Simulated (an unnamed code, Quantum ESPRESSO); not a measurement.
## CsH (Pm-3m): potentials for phonons

Wanted: the same phonon run on CsH (Pm-3m) at several levels.

Method: DFT LDA, scalar-relativistic, plane waves, PseudoDojo norm-conserving pseudopotentials, in Quantum ESPRESSO 7.5.

Report form: the programs' logs are mostly left out.

**1. Starting point**

It takes space group Pm-3m (No. 221, cubic). Conventional cell: a = 3.818 Å, b = 3.818 Å, c = 3.818 Å, α = 90.00°, β = 90.00°, γ = 90.00°. Cs has 8 H at 3.31 Å nearest. Nearest to H lie 8 Cs at 3.31 Å. Farther neighbours are not listed.

**2. A probe with smearing**

Before anything dear is run, a loose run with smearing shows whether this is a metal and how far the cell is from rest.

Contents of probe.in:

```
 &control
    calculation='scf',
    prefix='x',
    outdir='./tmp',
    pseudo_dir='./pseudo',
    tprnfor=.true.,
    tstress=.true.,
    verbosity='high',
 /
 &system
    ibrav=0,
    nat=2,
    ntyp=2,
    ecutwfc=74.0,
    occupations='smearing',
    smearing='gaussian',
    degauss=0.01,
 /
 &electrons
    conv_thr=1.0d-07,
    mixing_beta=0.7,
    electron_maxstep=100,
 /
ATOMIC_SPECIES
 Cs    132.9055  Cs.upf
 H       1.0080  H.upf
CELL_PARAMETERS angstrom
     3.818408540    0.000000000    0.000000000
     0.000000000    3.818408540    0.000000000
     0.000000000    0.000000000    3.818408540
ATOMIC_POSITIONS crystal
 Cs     0.000000000   0.000000000   0.000000000
 H      0.500000000   0.500000000   0.500000000
K_POINTS automatic
 6 6 6 0 0 0
```

Launch:

```console
OMP_NUM_THREADS=1 mpirun -n 4 pw.x -nk 4 -in probe.in > probe.out
```

Read from the output:

```
volume per atom   : 27.84 Å³
pressure          : -1.953 GPa
gap on the k-mesh : 2.298 eV
```

A gap of 2.3 eV opens on this mesh, so the crystal is taken as an insulator; the start stands at -2.0 GPa.

**3. Relaxing the cell and atoms**

Frequencies change by per cents with a per cent of volume, so the structure is first brought to rest at this level of theory.

Contents of relax.in:

```
 &control
    calculation='vc-relax',
    prefix='x',
    outdir='./tmp',
    pseudo_dir='./pseudo',
    tprnfor=.true.,
    tstress=.true.,
    forc_conv_thr=2.0d-05,
    etot_conv_thr=1.0d-07,
    nstep=40,
 /
 &system
    ibrav=0,
    nat=2,
    ntyp=2,
    ecutwfc=74.0,
    occupations='fixed',
    nbnd=7,
 /
 &electrons
    conv_thr=1.0d-11,
    mixing_beta=0.7,
    electron_maxstep=100,
 /
 &ions
 /
 &cell
    press_conv_thr=0.1,
 /
ATOMIC_SPECIES
 Cs    132.9055  Cs.upf
 H       1.0080  H.upf
CELL_PARAMETERS angstrom
     3.818408540    0.000000000    0.000000000
     0.000000000    3.818408540    0.000000000
     0.000000000    0.000000000    3.818408540
ATOMIC_POSITIONS crystal
 Cs     0.000000000   0.000000000   0.000000000
 H      0.500000000   0.500000000   0.500000000
K_POINTS automatic
 6 6 6 0 0 0
```

Launch:

```console
OMP_NUM_THREADS=1 mpirun -n 4 pw.x -nk 4 -in relax.in > relax.out
```

The steps of the relaxation:

```csv
step,energy less that of the first step (eV),largest force (eV/Å),pressure (GPa),volume (Å³)
1,0.0000,0.0000,-1.96,55.67
2,-0.0066,0.0000,-1.87,55.12
3,-0.0159,0.0000,-1.72,54.29
4,-0.0281,0.0000,-1.48,53.07
5,-0.0423,0.0000,-1.04,51.27
6,-0.0529,0.0000,-0.21,48.65
7,-0.0533,0.0000,0.03,48.02
8,-0.0533,0.0000,0.00,48.09
9,-0.0533,0.0000,0.00,48.09
10,-0.0532,0.0000,-0.01,48.09
```

| conventional cell, symmetrised | before | after | change |
| --- | --- | --- | --- |
| a (Å) | 3.818 | 3.637 | -4.8 % |
| b (Å) | 3.818 | 3.637 | -4.8 % |
| c (Å) | 3.818 | 3.637 | -4.8 % |
| volume (Å³/atom) | 27.84 | 24.05 | -13.6 % |

The relaxed structure:

```
Cs H
1.0
     3.63655    0.00000    0.00000
     0.00000    3.63655    0.00000
     0.00000    0.00000    3.63655
Cs H
1 1
Direct
  0.00000 0.00000 0.00000
  0.50000 0.50000 0.50000
```

The last row of the table of steps is pw.x's closing run on a basis chosen anew for the final cell, so its energy can jump.

This step gave:

```yaml
volume_per_atom: 24.05 Å³
pressure: -0.006000 GPa
gap_on_the_k_mesh: 2.420 eV
```

The volume changes by -13.6 % from the cell with which this run began.

**4. Self-consistent run for the response**

Perturbation theory inherits every error of the wavefunctions, so the threshold is set near the limit of the arithmetic. With a gap, occupations are fixed, which also allows the response to an electric field.

Contents of scf.in:

```
 &control
    calculation='scf',
    prefix='x',
    outdir='./tmp',
    pseudo_dir='./pseudo',
    tprnfor=.true.,
    tstress=.true.,
 /
 &system
    ibrav=0,
    nat=2,
    ntyp=2,
    ecutwfc=74.0,
    occupations='fixed',
    nbnd=7,
 /
 &electrons
    conv_thr=1.0d-12,
    mixing_beta=0.7,
    electron_maxstep=100,
 /
ATOMIC_SPECIES
 Cs    132.9055  Cs.upf
 H       1.0080  H.upf
CELL_PARAMETERS angstrom
     3.636554819    0.000000000    0.000000000
     0.000000000    3.636554819    0.000000000
     0.000000000    0.000000000    3.636554819
ATOMIC_POSITIONS crystal
 Cs     0.000000000   0.000000000   0.000000000
 H      0.500000000   0.500000000   0.500000000
K_POINTS automatic
 6 6 6 0 0 0
```

Launch:

```console
OMP_NUM_THREADS=1 mpirun -n 4 pw.x -nk 4 -in scf.in > scf.out
```

The cell stands at -0.0060 GPa, close enough for phonons.

**5. Zone-centre response**

At q = 0 one unit cell holds all displacements; symmetry groups them into irreducible representations that are solved one by one. The response to a field gives ε∞ and the Born charges, which polar modes need.

Contents of ph.in:

```
phonons
 &inputph
    prefix='x',
    outdir='./tmp',
    fildyn='g.dyn',
    tr2_ph=1.0d-18,
    epsil=.true.,
 /
0.000000000 0.000000000 0.000000000
```

Launch:

```console
OMP_NUM_THREADS=1 mpirun -n 4 ph.x -nk 4 -in ph.in > ph.out
```

This step gave:

```yaml
miss_of_the_charge_sum_rule: 0.004840 e
largest_acoustic_frequency_at_the_zone_centre_before_the_sum_rule: 0.56 cm⁻¹
highest_optical_zone_centre_mode_no_lo_to_term: 415.6 cm⁻¹
lowest_optical_zone_centre_mode: 415.6 cm⁻¹
mean_high_frequency_dielectric_constant: 4.252
largest_born_charge_in_size_third_of_the_trace: 1.176 e
```

Born charge (rows field, columns displacement), before the sum rule (e), principal values of the symmetric part by kind of site:

```
atom  atoms with these values    low  middle   high   mean
 Cs1                        1   1.17    1.17   1.17   1.17
  H2                        1  -1.18   -1.18  -1.18  -1.18
```

In full for Cs1:

```
1.17 0.00 0.00
0.00 1.17 0.00
0.00 0.00 1.17
```

High-frequency dielectric tensor:

```
4.25 0.00 0.00
0.00 4.25 0.00
0.00 0.00 4.25
```

The acoustic modes at Γ come out as far as 0.6 cm⁻¹ from zero, where they should vanish, a small numerical error; the Born charges miss their sum rule by 0.0048 e, which is good.

**6. Modes with the sum rule**

A rigid shift of the crystal must cost nothing, but grids and finite bases break this; the acoustic sum rule is imposed before the matrix is diagonalised again. With Born charges the intensities follow, and the static dielectric tensor.

Contents of dynmat.in:

```
 &input
    fildyn='g.dyn',
    asr='simple',
    fileig='dynmat.eig',
    lperm=.true.,
 /
```

Launch:

```console
dynmat.x -in dynmat.in > dynmat.out
```

This step gave:

| Quantity | Value |
| --- | --- |
| mean static dielectric constant | 12.41 |

Unit eigenvectors of the mass-weighted matrix after the sum rule; no LO-TO term. The modes at Γ (shares of kinetic energy by element, %):

| mode | frequency (cm⁻¹) | symmetry | Cs % | H % |
| --- | --- | --- | --- | --- |
| 1 | 0.0 | acoustic | 99 | 1 |
| 2 | 0.0 | acoustic | 99 | 1 |
| 3 | 0.0 | acoustic | 99 | 1 |
| 4 | 415.6 | T1u | 1 | 99 |
| 5 | 415.6 | T1u | 1 | 99 |
| 6 | 415.6 | T1u | 1 | 99 |

Displacements in mode 5 (415.6 cm⁻¹), the largest set to 1:
```
Cs1  0.00  0.00 -0.01
H2   0.00  0.00  1.00
```

Degenerate modes summed, no LO-TO term. Infrared lines, with heights relative to the strongest:

```
position (cm⁻¹)  lines merged  label  IR intensity, relative
            416             3    T1u                     100
```

Static dielectric tensor (ions relaxed, fixed cell):

```
12.41  0.00  0.00
 0.00 12.41  0.00
 0.00  0.00 12.41
```

The rule moves no optical mode by more than 0.1 cm⁻¹.

**7. Modes along a direction of q (1 0 0)**

A longitudinal polar mode sets up a macroscopic field that stiffens it; the term hangs on the direction from which q goes to zero.

Contents of dynmat.in:

```
 &input
    fildyn='g.dyn',
    asr='simple',
    fileig='dynmat.eig',
    q(1)=1.0,
    q(2)=0.0,
    q(3)=0.0,
 /
```

Launch:

```console
dynmat.x -in dynmat.in > dynmat.out
```

This step gave:

- highest mode moved by the LO-TO term: 710.0 cm⁻¹

Zone-centre frequencies as printed; negative means imaginary. Modes:

```
mode  frequency (cm⁻¹)
   1                 0
   2                 0
   3                 0
   4             415.6
   5             415.6
   6               710
```

The field moves one mode, from 416 to 710 cm⁻¹; the others stay.

**8. Relaxing the cell and atoms, LDA, GBRV ultrasoft**

Each level has its own equilibrium cell, and frequencies belong to that cell.

The potential files change with the level, under the same file names as before.

This step: DFT LDA, scalar-relativistic, plane waves, GBRV ultrasoft pseudopotentials (Quantum ESPRESSO 7.5).

Changes to relax.in since step 3:

```diff
@@ -15,3 +15,4 @@
     ntyp=2,
-    ecutwfc=74.0,
+    ecutwfc=40.0,
+    ecutrho=240.0,
     occupations='fixed',
@@ -33,5 +34,5 @@
 CELL_PARAMETERS angstrom
-     3.818408540    0.000000000    0.000000000
-     0.000000000    3.818408540    0.000000000
-     0.000000000    0.000000000    3.818408540
+     3.636554819    0.000000000    0.000000000
+     0.000000000    3.636554819    0.000000000
+     0.000000000    0.000000000    3.636554819
 ATOMIC_POSITIONS crystal
```

Launch:

```console
OMP_NUM_THREADS=1 mpirun -n 4 pw.x -nk 4 -in relax.in > relax.out
```

Relaxation path:

| step | energy less that of the first step (eV) | largest force (eV/Å) | pressure (GPa) | volume (Å³) |
| --- | --- | --- | --- | --- |
| 1 | 0.0000 | 0.0000 | -0.10 | 48.09 |
| 2 | 0.0000 | 0.0000 | -0.09 | 48.07 |
| 3 | 0.0000 | 0.0000 | -0.08 | 48.03 |
| 4 | -0.0001 | 0.0000 | -0.06 | 47.97 |
| 5 | -0.0001 | 0.0000 | -0.02 | 47.89 |
| 6 | -0.0001 | 0.0000 | 0.00 | 47.83 |
| 7 | -0.0001 | 0.0000 | 0.00 | 47.83 |
| 8 | -0.0001 | 0.0000 | 0.00 | 47.83 |

```
conventional cell, symmetrised  before  after  change
                         a (Å)   3.637  3.630  -0.2 %
                         b (Å)   3.637  3.630  -0.2 %
                         c (Å)   3.637  3.630  -0.2 %
              volume (Å³/atom)   24.05  23.92  -0.5 %
```

Final coordinates:

```
Cs H
1.0
     3.63003    0.00000    0.00000
     0.00000    3.63003    0.00000
     0.00000    0.00000    3.63003
Cs H
1 1
Direct
  0.00000 0.00000 0.00000
  0.50000 0.50000 0.50000
```

Read from the output:

```yaml
volume_per_atom: 23.92 Å³
pressure: 0 GPa
gap_on_the_k_mesh: 2.426 eV
```

The volume changes by -0.5 % from the cell with which this run began.

**9. Ground state, LDA, GBRV ultrasoft**

Changes to scf.in since step 4:

```diff
@@ -12,3 +12,4 @@
     ntyp=2,
-    ecutwfc=74.0,
+    ecutwfc=40.0,
+    ecutrho=240.0,
     occupations='fixed',
@@ -25,5 +26,5 @@
 CELL_PARAMETERS angstrom
-     3.636554819    0.000000000    0.000000000
-     0.000000000    3.636554819    0.000000000
-     0.000000000    0.000000000    3.636554819
+     3.630032771    0.000000000    0.000000000
+     0.000000000    3.630032771    0.000000000
+     0.000000000    0.000000000    3.630032771
 ATOMIC_POSITIONS crystal
```

Launch:

```console
OMP_NUM_THREADS=1 mpirun -n 4 pw.x -nk 4 -in scf.in > scf.out
```

**10. Linear response at Γ, LDA, GBRV ultrasoft**

It starts from a fresh copy of the ground state of step 9.

ph.in is that of step 5.

Launch:

```console
OMP_NUM_THREADS=1 mpirun -n 4 ph.x -nk 4 -in ph.in > ph.out
```

Numbers from this step:

```yaml
miss_of_the_charge_sum_rule: 0.004760 e
largest_acoustic_frequency_at_the_zone_centre_before_the_sum_rule: -5.68 cm⁻¹
highest_optical_zone_centre_mode_no_lo_to_term: 419.8 cm⁻¹
lowest_optical_zone_centre_mode: 419.8 cm⁻¹
mean_high_frequency_dielectric_constant: 4.261
largest_born_charge_in_size_third_of_the_trace: 1.174 e
```

Born charge (rows field, columns displacement), before the sum rule (e), principal values of the symmetric part by kind of site:

```
atom  atoms with these values    low  middle   high   mean
 Cs1                        1   1.17    1.17   1.17   1.17
  H2                        1  -1.17   -1.17  -1.17  -1.17
```

In full for H2:

```
-1.17  0.00  0.00
 0.00 -1.17  0.00
 0.00  0.00 -1.17
```

The acoustic modes at Γ come out as far as 5.7 cm⁻¹ from zero, where they should vanish, a small numerical error; the Born charges miss their sum rule by 0.0048 e, which is good.

**11. Modes with the sum rule, LDA, GBRV ultrasoft**

Contents of dynmat.in:

```
 &input
    fildyn='g.dyn',
    asr='simple',
    fileig='dynmat.eig',
    lperm=.true.,
 /
```

Launch:

```console
dynmat.x -in dynmat.in > dynmat.out
```

Numbers from this step:

| Item | Value |
| --- | --- |
| mean static dielectric constant | 12.27 |

Unit eigenvectors of the mass-weighted matrix after the sum rule; no LO-TO term. The modes at Γ (shares of kinetic energy by element, %):

```csv
mode,frequency (cm⁻¹),symmetry,Cs %,H %
1,0.0,acoustic,99,1
2,0.0,acoustic,99,1
3,0.0,acoustic,99,1
4,419.8,T1u,1,99
5,419.8,T1u,1,99
6,419.8,T1u,1,99
```

With LDA and GBRV ultrasoft the highest optical mode lies at 420 cm⁻¹, +1.0 % from the first level, in a cell 0.5 % smaller.

**12. All levels side by side**

Simple sum rule. Levels:

| functional | potentials | ecutwfc (Ry) | volume (Å³/atom) | pressure (GPa) | gap (eV) | mode 4 (cm⁻¹) | mode 5 (cm⁻¹) | mode 6 (cm⁻¹) | mean ε∞ |
| --- | --- | --- | --- | --- | --- | --- | --- | --- | --- |
| LDA | PseudoDojo norm-conserving | 74 | 24.05 | -0.01 | 2.42 | 415.6 | 415.6 | 415.6 | 4.252 |
| LDA | GBRV ultrasoft | 40 | 23.92 | 0 | 2.426 | 419.8 | 419.8 | 419.8 | 4.261 |

**13. Cross-check with the unnamed code**

A second program on the same cell, potentials, cutoff and meshes tests the implementation of the phonon response, not its convergence. Its field response is summed in its own way. Its k mesh is centred on Γ.

This step: DFT LDA, scalar-relativistic, plane waves, PseudoDojo norm-conserving pseudopotentials (unnamed code).

Contents of input.yaml:

```yaml
crystal:
  lattice:
    - [3.636554819, 0.0, 0.0]
    - [0.0, 3.636554819, 0.0]
    - [0.0, 0.0, 3.636554819]
  atoms:
    - { symbol: Cs, position: [0.0, 0.0, 0.0] }
    - { symbol: H, position: [0.5, 0.5, 0.5] }
kpoints:
  mp_grid: { grid: [6, 6, 6] }
hamiltonian:
  xc: lda
  pseudopotentials: { kind: nc, accuracy: standard }
scf:
  occupations: { method: fixed }
output:
  eigenvalues: true
basis:
  ecutwfc: 1006.821
phonons:
  method: dfpt
  dielectric: true
  rigid_motions: translations
```

Launch:

```console
dft run input.yaml --threads 4 --pin off --max-ram 8192MiB --backend cpu --events-out ev --progress --plain --runs-dir out
```

Run time: 50 s. Hardware: 4 threads; peak memory 0.53 GiB.

Numbers from this step:

```
gap on the k-mesh                                : 2.420 eV
volume per atom                                  : 24.05 Å³
sum-rule residual before enforcement             : 2.48e-5 eV/Å²
miss of the charge sum rule                      : 7.59e-4 e
estimated error of the dielectric tensor         : 0.01626
estimated error of the Born charges              : 0.009905 e
highest optical zone-centre mode (no LO-TO term) : 415.7 cm⁻¹
lowest optical zone-centre mode                  : 415.7 cm⁻¹
mean high-frequency dielectric constant          : 4.204
largest Born charge in size (third of the trace) : 1.162 e
mean static dielectric constant                  : 12.19
highest mode moved by the LO-TO term             : 707.9 cm⁻¹
```

Transverse modes. Lines of the infrared spectrum (strongest = 100):

| position (cm⁻¹) | label | IR intensity ((D/Å)²/amu), degenerate modes summed, relative |
| --- | --- | --- |
| 416 | T1u | 100 |

The log warns that the force constants on this k mesh are to be taken as unconverged.

**14. Side by side: QE PseudoDojo and the unnamed code, PseudoDojo**

Numbers from this step:

```
root-mean-square difference : 0.04 cm⁻¹
largest difference          : 0.04 cm⁻¹
```

Frequencies side by side, by row:

```
q (reciprocal lattice)  mode  QE PseudoDojo (cm⁻¹)  unnamed, PseudoDojo (cm⁻¹)
                 0 0 0     1                     0                          0
                 0 0 0     2                     0                          0
                 0 0 0     3                     0                          0
                 0 0 0     4                 415.6                      415.7
                 0 0 0     5                 415.6                      415.7
                 0 0 0     6                 415.6                      415.7
```

The two runs side by side. Further quantities:

| quantity | QE PseudoDojo | unnamed code, PseudoDojo |
| --- | --- | --- |
| mean ε∞ | 4.252 | 4.204 |
| largest Born charge in size (e; the first before, the second after the charge sum rule) | 1.176 | 1.162 |

At the zone centre the largest difference (acoustic modes at Γ apart) is 0.010 % of the highest mode.

**15. What came out**

| Quantity | Value |
| --- | --- |
| space group after relaxation | Pm-3m |
| volume per atom | 24.0 Å³ |
| gap on the k-mesh | 2.42 eV |
| highest optical zone-centre mode (no LO-TO term) | 415.6 cm⁻¹ |
| highest mode moved by the LO-TO term | 710.0 cm⁻¹ |
| mean high-frequency dielectric constant | 4.25 |
| largest Born charge in size (third of the trace) | 1.18 e |
| mean static dielectric constant | 12.4 |
| imaginary optical modes at the zone centre, first level (no q mesh in this session) | none |
| highest listed optical mode, LDA with PseudoDojo NC | 415.6 cm⁻¹ |
| highest listed optical mode, LDA with GBRV ultrasoft | 419.8 cm⁻¹ |
| largest difference from the unnamed code, PseudoDojo | 0.04 cm⁻¹ |

In words: Counted from their means, the levels span 0.5 % in volume and 1.0 % in the highest listed mode, with one functional throughout. At the LDA level the optical modes of CsH (Pm-3m) at the zone centre (no LO-TO term) lie at 416 cm⁻¹. Along the directions run, the highest mode that the macroscopic field moves lies at 710 cm⁻¹. Lattice motion raises the mean dielectric constant from 4.252 to 12.41. The Lyddane-Sachs-Teller relation holds: (ωLO/ωTO)² is 2.92 and ε₀/ε∞ is 2.92. QE PseudoDojo and the unnamed code, PseudoDojo agree to 0.04 cm⁻¹ (0.010 % of the highest mode compared) on all solved modes but the acoustic ones at Γ, without the LO-TO term. The highest LO mode, which hangs on the field response, is 710 against 708 cm⁻¹. These are harmonic frequencies at zero temperature: anharmonic shifts and linewidths and thermal expansion are left out. Spin-orbit coupling is left out, which can matter for the heavy elements here. The LDA runs differ in the fit of the correlation energy, Perdew-Zunger in some and Perdew-Wang in others. The unnamed code's log warns that force constants on this k mesh are to be taken as unconverged, an error that the frequencies of both programs share. The structure comes from a database and need not be the phase that is stable at ambient conditions.

[Host names and launcher messages were left out of these logs when they were recorded.]

[Logs are printed without paths, hosts, clocks, repeated set-up lines and the standing remarks that a program may print on its own settings, such as how far it seeks lower states.]

[Hosts, paths, dates, database ids (printed as entryN), source tags and the programs' standing remarks are cut or masked in the printed files.]
